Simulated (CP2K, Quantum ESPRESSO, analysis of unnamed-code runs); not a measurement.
## LiCl (Fm-3m):V_Cl, a ladder of methods on one cell (CP2K)

We place the charge-transition levels of V_Cl in LiCl (Fm-3m) with atom-centred orbitals, then repeat the energies at other levels of method to see what holds. Model: a cell of 64 host atoms with 1 Cl taken out.

Main program and level: CP2K 2026.2; CP2K Gaussian and plane waves DFT, PBEsol, SR-DZVP basis, GTH potentials; charged supercells in a uniform background, point-charge correction with alignment at far sites; energies and band edges count from a defect-free reference that was run again at each level.

## 1. The starting structure

The cell holds 63 atoms: 32 Li and 31 Cl. Its edges and angles: a = 10.168 Å, b = 10.168 Å, c = 10.168 Å, α = 90.0°, β = 90.0°, γ = 90.0°. It derives from LiCl (space group Fm-3m). Nearest the centre at fractional (0.250, 0.500, 0.500): Li28 at 2.54 Å, Li19 at 2.54 Å, Li25 at 2.55 Å, Li27 at 2.55 Å, Li12 at 2.55 Å, Li56 at 2.55 Å, Cl16 at 3.60 Å, Cl30 at 3.60 Å.

The host's dielectric constants go in as inputs: 3.07 for the electrons alone, 11.73 with the ions, from a response run on this crystal (DFPT, PBEsol, Quantum ESPRESSO) at that run's own cell.

The cell's shortest repeat is 10.2 Å.

The lattice is that of the generated start and is not relaxed at this level, so the cell is under some stress. The defect cells started from host positions that belonged to a slightly different cell and were relaxed from there (far atoms can keep part of that offset, which is not corrected); the defect-free reference was therefore run again, with its atoms relaxed in this cell from the symmetric sites after random displacements of about 0.02 Å, and all energies, band edges, site potentials and the largest displacements by state count from it. The distances above are those of the first positions.

## 2. Band edges

Levels are counted from the valence top, which comes from the defect-free supercell, zone centre alone; the energy of the host comes from the defect-free supercell at the defects' own k-points, so that the host's part of the sampling error cancels.

The reference run again (same program, basis, grids and k-point as the defect cells; input and log not shown here) gives a total energy of -19569.830 eV, 0.009 eV below the mismatched cell, a highest filled level at 0.682 eV and a lowest empty one at 6.890 eV on its own zero.

The gap at this level is 6.21 eV.

Test of the sampling: at the zone centre alone the host's energy lies 8 meV an atom above its value on a dense mesh of the primitive cell, both taken in plane waves, close enough for the relaxations.

## 3. Relaxing each charge state

Each state starts from the atoms near the defect displaced at random, so that no symmetry of the ideal site is imposed. An odd electron count needs spin polarisation, and the total moment is held fixed to keep the state apart from its neighbours in spin. Basis functions without a nucleus stand at the vacant site, for electrons that may collect there. Charge 0 is shown in full.

defect.inp reads:

```
&GLOBAL
  PROJECT defect
  RUN_TYPE GEO_OPT
  PRINT_LEVEL LOW
&END GLOBAL
&FORCE_EVAL
  METHOD QS
  &DFT
    BASIS_SET_FILE_NAME BASIS_MOLOPT
    POTENTIAL_FILE_NAME GTH_POTENTIALS
    UKS T
    MULTIPLICITY 2
    &MGRID
      CUTOFF 500
      REL_CUTOFF 45
      NGRIDS 5
    &END MGRID
    &QS
      METHOD GPW
      EPS_DEFAULT 1.0E-10
      EXTRAPOLATION USE_PREV_P
    &END QS
    &SCF
      SCF_GUESS ATOMIC
      EPS_SCF 1.0E-5
      MAX_SCF 150
      ADDED_MOS 16 16
      CHOLESKY OFF
      EPS_EIGVAL 1.0E-7
      &DIAGONALIZATION ON
        ALGORITHM STANDARD
      &END DIAGONALIZATION
      &MIXING ON
        METHOD BROYDEN_MIXING
        ALPHA 0.2
        BETA 1.5
        NBUFFER 8
      &END MIXING
      &SMEAR ON
        METHOD FERMI_DIRAC
        ELECTRONIC_TEMPERATURE [K] 116.045
        FIXED_MAGNETIC_MOMENT 1
      &END SMEAR
    &END SCF
    &XC
      &XC_FUNCTIONAL
        &GGA_X_PBE_SOL
        &END GGA_X_PBE_SOL
        &GGA_C_PBE_SOL
        &END GGA_C_PBE_SOL
      &END XC_FUNCTIONAL
    &END XC
    &PRINT
      &KPOINTS ON
      &END KPOINTS
      &MULLIKEN ON
        &EACH
          QS_SCF 0
          GEO_OPT 0
          CELL_OPT 0
          MD 0
        &END EACH
        ADD_LAST NUMERIC
      &END MULLIKEN
      &MO ON
        ENERGIES T
        OCCUPATION_NUMBERS T
        &EACH
          QS_SCF 0
          GEO_OPT 0
          CELL_OPT 0
          MD 0
        &END EACH
        ADD_LAST NUMERIC
      &END MO
      &E_DENSITY_CUBE ON
        STRIDE 2 2 2
        &EACH
          QS_SCF 0
          GEO_OPT 0
          CELL_OPT 0
          MD 0
        &END EACH
        ADD_LAST NUMERIC
      &END E_DENSITY_CUBE
      &V_HARTREE_CUBE ON
        STRIDE 2 2 2
        &EACH
          QS_SCF 0
          GEO_OPT 0
          CELL_OPT 0
          MD 0
        &END EACH
        ADD_LAST NUMERIC
      &END V_HARTREE_CUBE
    &END PRINT
  &END DFT
  &SUBSYS
    &CELL
      A 10.1684892000 0.0000000000 0.0000000000
      B 0.0000000000 10.1684892000 0.0000000000
      C 0.0000000000 0.0000000000 10.1684892000
      PERIODIC XYZ
    &END CELL
    &COORD
      Li  -0.0102277375 -0.0077383156 -0.0096362375
      Li  -0.0367821611 2.5796033058 2.5279598657
      Li  2.5356662625 -0.0068243156 2.5382977625
      Li  2.5421792625 2.5387946844 -0.0153952375
      Cl  -0.0121537375 -0.0048553156 2.5373367625
      Cl  -0.0056787375 2.5427736844 -0.0104212375
      Cl  2.5374242625 -0.0098263156 -0.0085922375
      Cl  2.5057844585 2.5528418392 2.5703795284
      Li  -0.0105817375 -0.0153183156 5.0886337625
      Li  -0.0405458041 2.5642576122 7.6093044240
      Li  2.5339572625 -0.0116773156 7.6322627625
      Li  2.5406286287 2.5517592540 5.1328217865
      Cl  -0.0108247375 -0.0087563156 7.6360807625
      Cl  -0.0208446725 2.5739902246 5.1187498274
      Cl  2.5357502625 -0.0095753156 5.0854367625
      Cl  2.5519811661 2.4912415755 7.6172397969
      Li  -0.0073087375 5.0904656844 -0.0063182375
      Li  -0.0494130104 7.6003957397 2.5302642917
      Li  2.5862840281 5.0971167331 2.5334958433
      Li  2.5405082625 7.6344466844 -0.0073902375
      Cl  -0.0459884951 5.1192662042 2.5551443329
      Cl  -0.0066917375 7.6347656844 -0.0083462375
      Cl  2.5392412625 5.0904836844 -0.0083712375
      Cl  2.5124782592 7.6581278924 2.5752571641
      Li  -0.0279194041 5.1217141548 5.1061222988
      Li  -0.0367485092 7.6697994880 7.6490875660
      Li  2.5191846696 5.0445764677 7.6537968931
      Li  2.4945449369 7.6069449552 5.0992994070
      Cl  0.0052790109 5.1024985157 7.5935459339
      Cl  0.0234446378 7.6718072089 5.0782224212
      Cl  2.5709829826 7.6441412458 7.5980365306
      Li  5.0806142625 -0.0078313156 -0.0089772375
      Li  5.0765996020 2.5879959751 2.5145320221
      Li  7.6283982625 -0.0012783156 2.5379747625
      Li  7.6361452625 2.5456506844 -0.0117152375
      Cl  5.0864672625 -0.0059923156 2.5368717625
      Cl  5.0874382625 2.5416156844 -0.0140812375
      Cl  7.6330522625 -0.0075863156 -0.0106852375
      Cl  7.6341672625 2.5435446844 2.5371687625
      Li  5.0836542625 -0.0126103156 5.0860007625
      Li  5.0814161132 2.5835175818 7.6196857334
      Li  7.6275272625 -0.0091283156 7.6376177625
      Li  7.6470352625 2.5343456844 5.0854087625
      Cl  5.0835692625 -0.0109273156 7.6359517625
      Cl  5.0824697408 2.4861890542 5.0846667484
      Cl  7.6350942625 -0.0087613156 5.0861307625
      Cl  7.6388462625 2.5387186844 7.6349107625
      Li  5.0851152625 5.0924306844 -0.0041862375
      Li  5.1318707377 7.6488625113 2.5400318883
      Li  7.6356992625 5.0942986844 2.5416747625
      Li  7.6316322625 7.6414356844 -0.0068652375
      Cl  5.1387822822 5.0957641587 2.5382290671
      Cl  5.0857902625 7.6370236844 -0.0060942375
      Cl  7.6323872625 5.0941796844 -0.0055182375
      Cl  7.6351832625 7.6385236844 2.5382747625
      Li  5.0740020899 5.1116368513 5.0586818757
      Li  5.0875788610 7.5824181382 7.6347525759
      Li  7.6385542625 5.0882826844 7.6400667625
      Li  7.6336482625 7.6333366844 5.0828207625
      Cl  5.1162297982 5.0634728076 7.6725745720
      Cl  5.1316451354 7.6505252511 5.0784841406
      Cl  7.6381972625 5.0873366844 5.0902047625
      Cl  7.6350022625 7.6347256844 7.6331747625
      Clg 2.5385532625 5.0863426844 5.0882077625
    &END COORD
    &KIND Clg
      ELEMENT Cl
      BASIS_SET DZVP-MOLOPT-SR-GTH-q7
      GHOST T
    &END KIND
    &KIND Li
      BASIS_SET DZVP-MOLOPT-SR-GTH-q3
      POTENTIAL GTH-PBE-q3
    &END KIND
    &KIND Cl
      BASIS_SET DZVP-MOLOPT-SR-GTH-q7
      POTENTIAL GTH-PBE-q7
    &END KIND
    &PRINT
      &ATOMIC_COORDINATES ON
      &END ATOMIC_COORDINATES
      &CELL ON
      &END CELL
    &END PRINT
  &END SUBSYS
  &PRINT
    &FORCES ON
    &END FORCES
  &END PRINT
&END FORCE_EVAL
&MOTION
  &GEO_OPT
    OPTIMIZER BFGS
    MAX_ITER 80
    MAX_FORCE [eV*angstrom^-1] 0.04
    RMS_FORCE [eV*angstrom^-1] 0.04
    MAX_DR 5.0E-2
    RMS_DR 3.0E-2
  &END GEO_OPT
  &CONSTRAINT
    &FIXED_ATOMS
      LIST 64
    &END FIXED_ATOMS
  &END CONSTRAINT
  &PRINT
    &TRAJECTORY ON
    &END TRAJECTORY
    &CELL ON
    &END CELL
    &FORCES ON
    &END FORCES
    &RESTART OFF
    &END RESTART
    &RESTART_HISTORY OFF
    &END RESTART_HISTORY
  &END PRINT
&END MOTION
```

Started as:

```
$ OMP_NUM_THREADS=1 cp2k.psmp -i defect.inp -o defect.out
```

Numbers of over 12 decimals in the logs are rounded to 6 here.

Output:

```text
CP2K| version string:                                       CP2K version 2026.2
 CP2K| Input file name                                                defect.inp

[...]
GLOBAL| Basis set file name                                        BASIS_MOLOPT
 GLOBAL| Potential file name                                      GTH_POTENTIALS
[...]
GLOBAL| Project name                                                     defect
 GLOBAL| Run type                                                        GEO_OPT
[...]
GLOBAL| Total number of message passing processes                             1
 GLOBAL| Number of threads for this process                                    1
[...]
CELL| Volume [angstrom^3]:                                          1051.403201
 CELL| Vector a [angstrom]:      10.168     0.000     0.000   |a| =    10.168489
 CELL| Vector b [angstrom]:       0.000    10.168     0.000   |b| =    10.168489
 CELL| Vector c [angstrom]:       0.000     0.000    10.168   |c| =    10.168489
 CELL| Angle (b,c), alpha [degree]:                                    90.000000
 CELL| Angle (a,c), beta  [degree]:                                    90.000000
 CELL| Angle (a,b), gamma [degree]:                                    90.000000
 CELL| Numerically orthorhombic:                                             YES
 CELL| Periodicity                                                           XYZ

[...]
TOTAL NUMBERS AND MAXIMUM NUMBERS

  Total number of            - Atomic kinds:                                   3
                             - Atoms:                                         64
                             - Shell sets:                                    64
                             - Shells:                                       288
                             - Primitive Cartesian functions:                288
                             - Cartesian basis functions:                    640
                             - Spherical basis functions:                    608

  Maximum angular momentum of- Orbital basis functions:                        2
                             - Local part of the GTH pseudopotential:          6
                             - Non-local part of the GTH pseudopotential:      2

 MODULE QUICKSTEP: ATOMIC COORDINATES IN ANGSTROM

   Atom Kind Element         X             Y             Z       Z(eff)     Mass
[... as in the input ...]

 SCF PARAMETERS         Density guess:                                    ATOMIC
                        --------------------------------------------------------
                        max_scf:                                             150
                        max_scf_history:                                       0
                        max_diis:                                              4
                        --------------------------------------------------------
                        eps_scf:                                        1.00E-05
                        eps_scf_history:                                0.00E+00
                        eps_diis:                                       1.00E-01
                        eps_eigval:                                     1.00E-07
                        --------------------------------------------------------
                        level_shift [a.u.]:                             0.000000
                        added MOs                                        16   16
                        --------------------------------------------------------
                        Mixing method:                            BROYDEN_MIXING
                                                charge density mixing in g-space
                        --------------------------------------------------------
                        Smear method:                                FERMI_DIRAC
                        Electronic temperature [K]:                        116.0
                        Electronic temperature [a.u.]:                  3.67E-04
                        Accuracy threshold:                             1.00E-10
                        Fixed magnetic moment set to:                        1.0
                        --------------------------------------------------------
                        No outer SCF

 BFGS| Use rational function optimization for step estimation:                NO
 BFGS| Use model Hessian for initial guess:                                  YES
 BFGS| Restart Hessian:                                                       NO
 BFGS| Trust radius:                                                       0.472

[...]
***                     STARTING GEOMETRY OPTIMIZATION                      ***
 ***                                   BFGS                                  ***
[...]
Extrapolation method: initial_guess

 Spin 1

 Number of electrons:                                                        157
 Number of occupied orbitals:                                                157
 Number of molecular orbitals:                                               173

 Spin 2

 Number of electrons:                                                        156
 Number of occupied orbitals:                                                156
[...]
***                    GEOMETRY OPTIMIZATION COMPLETED                      ***
[...]
write_final_structure: Optimization converged, writing XYZ file gladly:
  defect-FINAL-1_3.xyz

 write_final_structure: Optimization converged, writing CIF file gladly:
  defect-FINAL-1_3.cif

 write_final_structure: Done!

                    Reevaluating energy at the minimum

 Extrapolation method: previous_p

 Spin 1

 Number of electrons:                                                        157
 Number of occupied orbitals:                                                157
 Number of molecular orbitals:                                               173

 Spin 2

 Number of electrons:                                                        156
 Number of occupied orbitals:                                                156
 Number of molecular orbitals:                                               172

 Number of orbital functions:                                                608
 Number of independent orbital functions:                                    608

 SCF WAVEFUNCTION OPTIMIZATION

  Step     Update method    Convergence         Total energy    Change
  ------------------------------------------------------------------------------
     1 Broy./Diag. 0.20E+00     0.00001580      -704.0864695034 -7.04E+02
     2 Broy./Diag. 0.20E+00     0.00000062      -704.0864696662 -1.63E-07

  *** SCF run converged in     2 steps ***

  Electronic density on regular grids:       -312.9999999998        0.0000000002
  Core density on regular grids:              312.9999999644       -0.0000000356
  Total charge density on r-space grids:       -0.0000000354
  Total charge density g-space grids:          -0.0000000354

  Overlap energy of the core charge distribution:               4e-14
  Self energy of the core charge distribution:              -1248.235052
  Core Hamiltonian energy:                                    251.355908
  Hartree energy:                                             440.441133
  Exchange-correlation energy:                               -147.648458
  Electronic entropic energy:                                  -0.000000
  Fermi energy:                                                 0.221555

  Total energy:                                              -704.086470
  Total energy (extrapolated to T->0):                       -704.086470

 MO| ALPHA EIGENVALUES AND OCCUPATION NUMBERS
 MO|
 MO|  Index      Eigenvalue [a.u.]        Eigenvalue [eV]             Occupation
 [... lower levels ...]
 MO|    148               0.008449               0.229899               1.000000
 MO|    149               0.008664               0.235748               1.000000
 MO|    150               0.008683               0.236281               1.000000
 MO|    151               0.008711               0.237031               1.000000
 MO|    152               0.008742               0.237868               1.000000
 MO|    153               0.008755               0.238248               1.000000
 MO|    154               0.017834               0.485301               1.000000
 MO|    155               0.017882               0.486604               1.000000
 MO|    156               0.017910               0.487364               1.000000
 MO|    157               0.171003               4.653221               1.000000
[...]
MO| Sum:                                                             157.000000
 MO| E(Fermi):            0.241915 a.u.          6.582832 eV
 MO| Band gap:            0.082629 a.u.          2.248458 eV

 MO| BETA EIGENVALUES AND OCCUPATION NUMBERS
 MO|
 MO|  Index      Eigenvalue [a.u.]        Eigenvalue [eV]             Occupation
 [... lower levels ...]
[...]
MO|    168               0.307977               8.380475               0.000000
 MO|    169               0.328409               8.936459               0.000000
 MO|    170               0.328598               8.941595               0.000000
 MO|    171               0.328704               8.944501               0.000000
 MO|    172               0.329203               8.958081               0.000000
 MO| Sum:                                                             156.000000
 MO| E(Fermi):            0.201195 a.u.          5.474792 eV
 MO| Band gap:            0.194885 a.u.          5.303080 eV

  Integrated spin density:                                          1.0000000000
  Integrated absolute spin density:                                 1.0145400733

 The sum of alpha and beta density is written in Cube    file format to the file:

 defect-ELECTRON_DENSITY-1_3.cube

 The spin density is written in Cube    file format to the file:

 defect-SPIN_DENSITY-1_3.cube

 !-----------------------------------------------------------------------------!
                     Mulliken Population Analysis

 #  Atom  Element  Kind  Atomic population (alpha,beta) Net charge  Spin moment
       1     Li       1         1.291354     1.275722     0.432924     0.015632
       2     Li       1         1.253080     1.281105     0.465815    -0.028025
       3     Li       1         1.266697     1.270836     0.462467    -0.004139
       4     Li       1         1.269928     1.273021     0.457050    -0.003093
       5     Cl       2         3.724698     3.725058    -0.449755    -0.000360
       6     Cl       2         3.724330     3.724694    -0.449024    -0.000364
       7     Cl       2         3.722763     3.724488    -0.447250    -0.001725
       8     Cl       2         3.722726     3.723349    -0.446074    -0.000623
       9     Li       1         1.268928     1.273127     0.457945    -0.004199
      10     Li       1         1.253177     1.281705     0.465118    -0.028528
[...]
60     Cl       2         3.722477     3.723096    -0.445573    -0.000618
      61     Cl       2         3.722653     3.723357    -0.446010    -0.000704
      62     Cl       2         3.724240     3.724512    -0.448752    -0.000272
      63     Cl       2         3.724143     3.724506    -0.448650    -0.000363
      64     Cl       3         0.073192    -0.016293    -0.056898     0.089485
 # Total charge and spin      157.000000   156.000000    -0.000000     1.000000

 !-----------------------------------------------------------------------------!

 ENERGY| Total FORCE_EVAL ( QS ) energy [hartree]           -704.086470
```

Elapsed: 13 min, on 1 thread of Arm Neoverse V2, shared host; peak memory 3.3 GiB.

The steps and moves of this run count from the displaced start.

The steps of the relaxation:

```csv
step,energy less that of the first step (eV)
0,0.0000
1,-0.0539
2,-0.0925
3,-0.0981
```

The atoms that moved most (Å):

```csv
atom,dx,dy,dz,length
Cl60,-0.037,0.018,-0.054,0.068
Cl45,-0.001,0.067,-0.004,0.067
Cl24,0.031,-0.044,-0.025,0.059
Cl16,-0.014,0.057,0.008,0.059
Cl61,-0.047,-0.033,0.005,0.057
Cl21,0.052,-0.025,-0.003,0.057
Cl30,-0.027,-0.048,0.011,0.056
Cl52,-0.054,-0.002,0.007,0.055
```

The atoms nearest to the centre after the run:

```csv
atom,distance (Å)
Li28,2.519
Li56,2.528
Li19,2.531
Li12,2.531
Li27,2.534
Li25,2.541
Cl31,3.572
Cl8,3.574
Cl29,3.576
Cl14,3.577
Cl24,3.581
Cl21,3.585
Cl60,3.586
Cl16,3.589
Cl45,3.590
Cl61,3.591
```

(Continued in part 2 of 2.)

[Logs are printed without paths, hosts, clocks, repeated set-up lines and the standing remarks that a program may print on its own settings, such as how far it seeks lower states.]

[Hosts, paths, dates, database ids (printed as entryN), source tags and the programs' standing remarks are cut or masked in the printed files.]

[For some hosts the program warned that the k-mesh of the response run may be too coarse for force constants and the static dielectric constant; such warnings are not shown here.]

[Charge tables in the logs are Mulliken or Hirshfeld populations, whose sizes and signs can differ; where basis functions stand at a vacancy, SIESTA counts their charge against the missing atom's valence.]

[In relaxation paths of CP2K, step 0 can be the structure after the first move, since the trajectory file begins there, and the last row can be the final structure solved once more.]

[This study's Quantum ESPRESSO runs used version 7.5.]
